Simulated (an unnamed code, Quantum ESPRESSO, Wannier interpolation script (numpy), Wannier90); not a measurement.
# TiAg in the unnamed code and in Quantum ESPRESSO with Wannier90, part 2 of 2

The same cell of TiAg goes through two programs. Which numbers are robust?

unnamed code, and Quantum ESPRESSO with Wannier90; PBEsol, plane waves, spinors with spin–orbit coupling; Wannier interpolation.

So far. Step 4 (Sums over the zone): On the meshes from coarse to fine the spin Hall component z:xy at 300 K reads 21, -1 and -9 (hbar/e) S/cm. The value is small, and the last step changes it by about 8. Step 5 (Self-consistent run, Quantum ESPRESSO): The run ends ferromagnetic, in the typed pattern.

## 7. Overlaps, projections and spin matrices

Level of this step: PBEsol plane-wave DFT on spinors with spin-orbit coupling, PseudoDojo norm-conserving fully relativistic potentials; Wannier functions (Quantum ESPRESSO).

Overlaps between neighbouring points give spreads and the position operator; the spin matrices serve the spin current.

pw2wan.in

```
&inputpp
  outdir = './tmp', prefix = 'w', seedname = 'w'
  write_mmn = .true., write_amn = .true., write_spn = .true., spn_formatted = .true.
/
```

Started as:

```
OMP_NUM_THREADS=1 mpirun -n 2 pw2wannier90.x -in pw2wan.in > pw2wannier90.out
```

Output:

```text
[excerpt: banner, timings and solver notes left out]
[banner, memory and clock lines left out]
     Reading nscf_save data
     ./tmp/w.save/
     IMPORTANT: XC functional enforced from input :
     Exchange-correlation= PBESOL
                           (   1   4  10   8   0   0   0)
     Any further DFT definition will be discarded
     Please, verify this is what you really want
     Reading collected, re-writing distributed wavefunctions
      Spin CASE ( non-collinear )
  Wannier mode is: standalone
  -----------------
  *** Reading nnkp
  -----------------
[...]
0.500000    0.500000    0.702447  1  1  1    1.000000
[... cut ...]
  *** Compute  A projections
  Number of local k points =      100
  AMN calculated
  ---------------
  *** Compute  M
  ---------------
  Number of local k points =      100
  MMN calculated
  ------------------
  *** Compute  Spin
  ------------------
  Number of local k points =      100
  SPIN calculated
  *** Orbital terms are not computed
  *** SHC terms are not computed
  ----------------
  *** Write bands
  ----------------
  *** Plot info is not printed
  *** Parity info is not printed
  ------------
  *** Stop pp
  ------------
     Internal routines:
     Internal routines:
```

## 8. Wannier90

The subspace is chosen for smoothness across the zone with the frozen states kept; with no localisation steps the functions are the projections of the trial orbitals on that subspace.

w.win

```
num_wann = 36
num_bands = 74
exclude_bands = 1-16
dis_win_max = 55.01
dis_froz_max = 18.48
dis_num_iter = 100
dis_conv_tol = 1e-7
dis_mix_ratio = 0.8
num_iter = 0
conv_tol = 1e-6
conv_window = 4
num_print_cycles = 50
guiding_centres = true
spinors = true
spn_formatted = true
write_u_matrices = true
begin projections
f=0.500000,0.500000,0.500000:s;p;d
f=0.000000,0.000000,0.000000:s;p;d
end projections
begin unit_cell_cart
ang
 2.90200000 0.00000000 0.00000000
 0.00000000 2.90200000 0.00000000
 0.00000000 0.00000000 4.07700000
end unit_cell_cart
begin atoms_frac
Ti 0.50000000 0.50000000 0.50000000
Ag 0.00000000 0.00000000 0.00000000
end atoms_frac
mp_grid = 5 5 4
begin kpoints
 0.0000000000 0.0000000000 0.0000000000
 0.0000000000 0.0000000000 0.2500000000
 0.0000000000 0.0000000000 0.5000000000
 ... (the rest of the uniform mesh)
end kpoints
```

Started as:

```
OMP_NUM_THREADS=1 mpirun -n 2 wannier90.x w > wannier90.out
```

Output:

```text
[excerpt: banners, tables of k-points and intermediate centres left out]
                                    SYSTEM
                                    ------
                              Lattice Vectors (Ang)
                    a_1     2.902000   0.000000   0.000000
                    a_2     0.000000   2.902000   0.000000
                    a_3     0.000000   0.000000   4.077000
                   Unit Cell Volume:      34.33488  (Ang^3)
                        Reciprocal-Space Vectors (Ang^-1)
                    b_1     2.165122   0.000000   0.000000
[...]
 All done: wannier90 exiting
```

Numbers from this step:

```
gauge-invariant spread : 27.06 Å²
diagonal spread        : 5.28e-5 Å²
off-diagonal spread    : 19.87 Å²
total spread           : 46.93 Å²
```

Interpolated by postw90 (geninterp) along a path through the zone, the model misses the run's bands near the Fermi energy by 15 meV r.m.s. (66 meV at most).

## 9. Berry-phase sums

The same sums are made on Wannier90's model.

A script takes Wannier90's subspace and gauge as they are, with no iterations of its own, and reads the exact spin matrices. Pairs of states closer than 0.02 eV are damped in the spin and orbital sums (the key broadening serves the optics alone). Meshes are rounded to multiples of the Wannier mesh, and the results are averaged over the point group, which imposes its zeros and equalities. The key l_leaves_out drops the listed p shells from the orbital operator. Vectors are given as (σ_yz, σ_zx, σ_xy). The axis is that of the majority spin, which the programs print as a positive magnetization (up less down electrons); the magnetic moment of electrons points against their spin, so papers that count along it give the other sign.

berry.in

```
seed = w
model = wannier90
reduce_mesh = true
fermi_energy = 15.47524
temperature = 300
threads = 2
electrons = 15
moments = 0.000 -0.000 0.755  -0.000 0.000 0.065
meshes = 20 20 16  45 45 36  70 70 56
outer_window = 7.81 55.01
frozen_window = 7.81 18.48
l_leaves_out = 2 5  # p shells of the metals
broadening = 0.2
plane = -0.0 -0.5 -0.5  0 1 0  0 0 1
plane_points = 61
node_window = 0.2
node_mesh = 14
```

Started as:

```
python berry.py berry.in
```

Output:

```text
Wannier interpolation of Berry-phase quantities

 bands 74, functions 36, k-points 100 (5 5 4), neighbours 6
 states in the outer window: 64 to 73; frozen: 19 to 24
 subspace: Omega_I = 27.0581 A^2 [...]; least singular value of the projections 1.72e-01; [...]; share on the trial orbitals 0.9944
 total spread 46.9282 A^2
   n      centre (A)                     spread (A^2)
   1    1.4510    1.4510    2.0385     2.1010
   2    1.4510    1.4510    2.0385     2.1234
   3    1.4510    1.4510    2.0385     2.1924
   4    1.4510    1.4510    2.0385     2.2353
   5    1.4510    1.4510    2.0385     2.1019
   6    1.4510    1.4510    2.0385     2.1263
[...]
sums are averaged over 16 operations of the point group (8 with time reversal)
 Fermi level of the model for 15 electrons at 300 K: 15.5385 eV (+63 meV from the typed one)
 model ready after 7 s

 anomalous Hall conductivity at the Fermi level (S/cm)
   mesh            T = 0: yz          zx          xy    |  T: yz          zx          xy       seconds   points summed
   20   20   16          0.0         0.0       118.4  |         0.0         0.0        40.5       8.0      6400
   45   45   36          0.0         0.0        37.7  |         0.0         0.0       -36.8       9.2      7500
   70   70   56          0.0         0.0       -11.3  |         0.0         0.0         3.1      34.4     28800
 mesh 20 20 16: spin Hall z:xy x:yz y:zx       8.9     289.2     142.7; orbital    2521.9    2154.0    2085.0; Nernst   0.000   0.000   0.524
 mesh 45 45 36: spin Hall z:xy x:yz y:zx     -14.9     285.7     221.7; orbital    2550.3    2080.1    2129.8; Nernst   0.000   0.000   0.103
 mesh 70 70 56: spin Hall z:xy x:yz y:zx     -16.7     277.2     189.3; orbital    2549.6    2218.1    2129.2; Nernst   0.000   0.000   0.252
 largest part removed by the averaging on the shifted mesh 20 20 16 (noise of model and mesh): ahc 3, shc 112, ohc 77

 at the Fermi level, T = 300 K: states below 15.001, density of states 2.043 /eV a cell
 anomalous Nernst conductivity yz zx xy (A/(m K)):     0.000     0.000     0.252
 plasma energies xx yy zz (eV):    5.423    5.423    5.058
 spin moment of the model (muB):    0.000    0.000    0.948
 orbital moment about the atoms (muB):   0.0000   0.0000  -0.0124
 spin Hall conductivity ((hbar/e) S/cm); rows current, columns field
   x         0.0        0.0        0.0
             0.0        0.0      277.2
             0.0     -189.3        0.0
   y         0.0        0.0     -277.2
             0.0        0.0        0.0
           189.3        0.0        0.0
   z         0.0      -16.7        0.0
            16.7        0.0        0.0
             0.0        0.0        0.0
 orbital (atom-centred) Hall conductivity ((hbar/e) S/cm); rows current, columns field
   x         0.0        0.0        0.0
             0.0        0.0     2218.1
             0.0    -2129.2        0.0
   y         0.0        0.0    -2218.1
             0.0        0.0        0.0
          2129.2        0.0        0.0
   z         0.0     2549.6        0.0
         -2549.6        0.0        0.0
             0.0        0.0        0.0
[...]
curvature map on 61 x 61 points: largest |Omega| x y z (A^2)        0.0       35.2        8.9

 touching points of neighbouring bands within 0.2 eV: 40 found (10 s; the search isn't exhaustive)
    k (fractional)              lower band  E-EF (eV)  Chern number
  -0.2383  -0.2383  -0.1853       14      -0.094 line or unresolved
  -0.0261  -0.0261  -0.0748       15       0.098 line or unresolved
   0.1668   0.4288   0.0000       15      -0.097 line or unresolved
   0.4288   0.1668   0.0000       15      -0.097 line or unresolved
   0.0137   0.0137   0.0763       15       0.089 line or unresolved
  -0.3116   0.0033   0.0000       16       0.127 line or unresolved
   0.0033  -0.3116   0.0000       16       0.127 line or unresolved
   0.3332  -0.0072   0.0000       16       0.119 line or unresolved
  -0.0072   0.3332   0.0000       16       0.119 line or unresolved
  -0.2567  -0.2928   0.0000       13       0.137 line or unresolved
   0.1581  -0.4141  -0.5000       15      -0.103 line or unresolved
  -0.4141   0.1581  -0.5000       15      -0.103 line or unresolved
   0.3086   0.2498   0.0000       13       0.124 line or unresolved
   0.2498   0.3086   0.0000       13       0.124 line or unresolved
   0.1870  -0.4172   0.1004       15       0.035 line or unresolved
  -0.4172   0.1870   0.1004       15       0.035 line or unresolved
  -0.0274   0.0274  -0.0746       15       0.100 line or unresolved
   0.0300  -0.0300  -0.0742       15       0.102 line or unresolved
   0.1651  -0.4297   0.0000       15      -0.107 line or unresolved
  -0.4297   0.1651   0.0000       15      -0.107 line or unresolved
  -0.4170   0.1627   0.0000       16       0.018 line or unresolved
   0.1627  -0.4170   0.0000       16       0.018 line or unresolved
   0.0206   0.0206  -0.0756       15       0.093 line or unresolved
   0.2486  -0.3157   0.0000       13       0.123 line or unresolved
  -0.3157   0.2486   0.0000       13       0.123 line or unresolved
  -0.1673  -0.4285   0.0000       15      -0.094 line or unresolved
  -0.4285  -0.1673   0.0000       15      -0.094 line or unresolved
  -0.2383  -0.2383   0.1853       14      -0.094 line or unresolved
  -0.0257  -0.0257   0.0749       15       0.098 line or unresolved
  -0.2491   0.3114   0.0000       13       0.123 line or unresolved
   0.3114  -0.2491   0.0000       13       0.123 line or unresolved
  -0.1870   0.4172  -0.1004       15       0.035 line or unresolved
   0.4172  -0.1870  -0.1004       15       0.035 line or unresolved
  -0.2506  -0.3060   0.0000       13       0.126 line or unresolved
  -0.3060  -0.2506   0.0000       13       0.126 line or unresolved
   0.2383  -0.2383   0.1853       14      -0.094 line or unresolved
  -0.2383   0.2383   0.1853       14      -0.094 line or unresolved
  -0.2068  -0.1916   0.0000       14       0.037 line or unresolved
  -0.1163   0.2188   0.0000       14      -0.037 line or unresolved
   0.2188  -0.1163   0.0000       14      -0.037 line or unresolved

 done after 75 s
```

The job ended after 75 s (2 threads; peak memory 0.45 GiB).

Counting electrons on the dense mesh moves the Fermi energy by +63 meV from the typed one; the mesh and smearing of the self-consistent run and the miss of the model all enter. All sums of the script use the moved value.

The model follows the run's bands within 1.5 eV of the Fermi energy to 15 meV r.m.s. and 66 meV at worst, inside the 50 and 400 meV that were set as limits.

On the meshes from coarse to fine the Hall conductivity along the spin axis at 300 K reads 40, -37 and 3 S/cm. The value is small, and the last step changes it by about 40.

On the meshes from coarse to fine the spin Hall component z:xy at 300 K reads 9, -15 and -17 (hbar/e) S/cm. The value is small, and the last step changes it by about 2.

## 10. Side by side

Potentials: norm-conserving in the unnamed code, norm-conserving in Quantum ESPRESSO (the same PseudoDojo files). Cutoffs 910 and 966 eV, self-consistent meshes 7×7×5 and 7×7×5, smearing 0.05 and 0.05 eV.

```tsv
quantity	unnamed code	Quantum ESPRESSO
Hall conductivity along the spin axis (S/cm)	-4	3
spin Hall conductivity ((hbar/e) S/cm)	-9	-17
miss along the path near the Fermi energy, r.m.s. (eV)	0.01489	0.0151
```

The runs together. Anomalous Hall conductivity against shift of the Fermi energy, zero at the neutral filling:

```tsv
shift of the Fermi energy (eV)	unnamed code (S/cm)	Quantum ESPRESSO (S/cm)
-1.50	-117	-88.9
-1.40	-259	-255
-1.30	-504	-416
-1.20	-863	-765
-1.10	-1034	-708
-1.00	232	167
-0.90	892	767
-0.80	842	1251
-0.65	108	94.9
-0.55	40.3	164
-0.45	73.2	213
-0.35	-27.3	43.9
-0.25	-26.4	-3.7
-0.15	-20.5	0.3
-0.05	13.4	19.1
0.00	-3.6	3.1
0.05	-9.4	-7.7
0.15	-4.5	-5.1
0.25	23.2	22.9
0.35	88.3	98
0.45	106	115
0.55	127	136
0.65	126	141
0.80	-106	-155
0.90	-151	-198
1.00	-36.4	-51.2
1.10	-18.9	-3.1
1.20	74.5	84.8
1.30	62.4	116
1.40	229	588
1.50	47.1	191
```

## 11. Outcome

| Item | Value |
| --- | --- |
| Hall conductivity along the spin axis, the unnamed code | -4 S/cm |
| Hall conductivity along the spin axis, Quantum ESPRESSO | 3 S/cm |
| spin Hall conductivity, the unnamed code | -9 (hbar/e) S/cm |
| spin Hall conductivity, Quantum ESPRESSO | -17 (hbar/e) S/cm |

In words: At the Fermi energy the Hall values are small in both programs, -4 and 3. At the Fermi energy the spin Hall values are small in both programs, -9 and -17. In doubt for the unnamed code: the Hall value (the coarsest mesh lies far off, so two meshes alone agree) and the spin Hall value (its sign changes between the meshes; on the coarsest mesh the averaging over the point group removed a part that isn't small against it). A shift of the Fermi energy by ±0.1 eV moves the largest component of the unnamed-code model between -9.4 and 13.4 S/cm, so doping, disorder or another functional can change it much. In doubt for Quantum ESPRESSO: the Hall value (not converged in the mesh) and the spin Hall value (its sign changes between the meshes; on the coarsest mesh the averaging over the point group removed a part that isn't small against it). Over the scan the two curves (xy) lie furthest apart at a shift of 1.45 eV (181 against 599), which is 33 % of the larger curve's peak. Both models are summed by one script on like meshes, so this tests the states and the Wannier functions, not the sum. The spin operators differ too: projected for the unnamed code, exact for Quantum ESPRESSO. postw90, at 0 K, on coarse meshes and at the typed Fermi energy (-63 meV from the one used above), gives a Hall vector of (0, 0, 10) S/cm on 15×15×12; sums at 0 K on such meshes scatter, so these are rough checks. The self-consistent runs give net moments of 1.03 and 1.03 μB a cell. In the results only the spin Hall component with the spin along the moments is given; where spin–orbit splittings are small, it also hangs on the damping of close pairs (0.02 eV here). Only the intrinsic part is computed; wherever there are carriers, scattering adds side-jump and skew parts of either sign. The typed magnetic state was kept; it was not shown to be the lowest, and a real sample may order otherwise.

[Logs and program files are shortened in this print: banners, set-up blocks, solver, clock and traceback lines can be left out without a mark of their own.]

[Logs are printed without paths, hosts, clocks, repeated set-up lines and the standing remarks that a program may print on its own settings, such as how far it seeks lower states.]

[Hosts, paths, dates, database ids (printed as entryN), source tags and the programs' standing remarks are cut or masked in the printed files.]

[Where a cell is said to come from a database of computed structures, the database is the Materials Project.]

[Lattice constants of own cells that a recipe calls measured were typed without a cited source.]

[This study's Quantum ESPRESSO runs used version 7.5.]
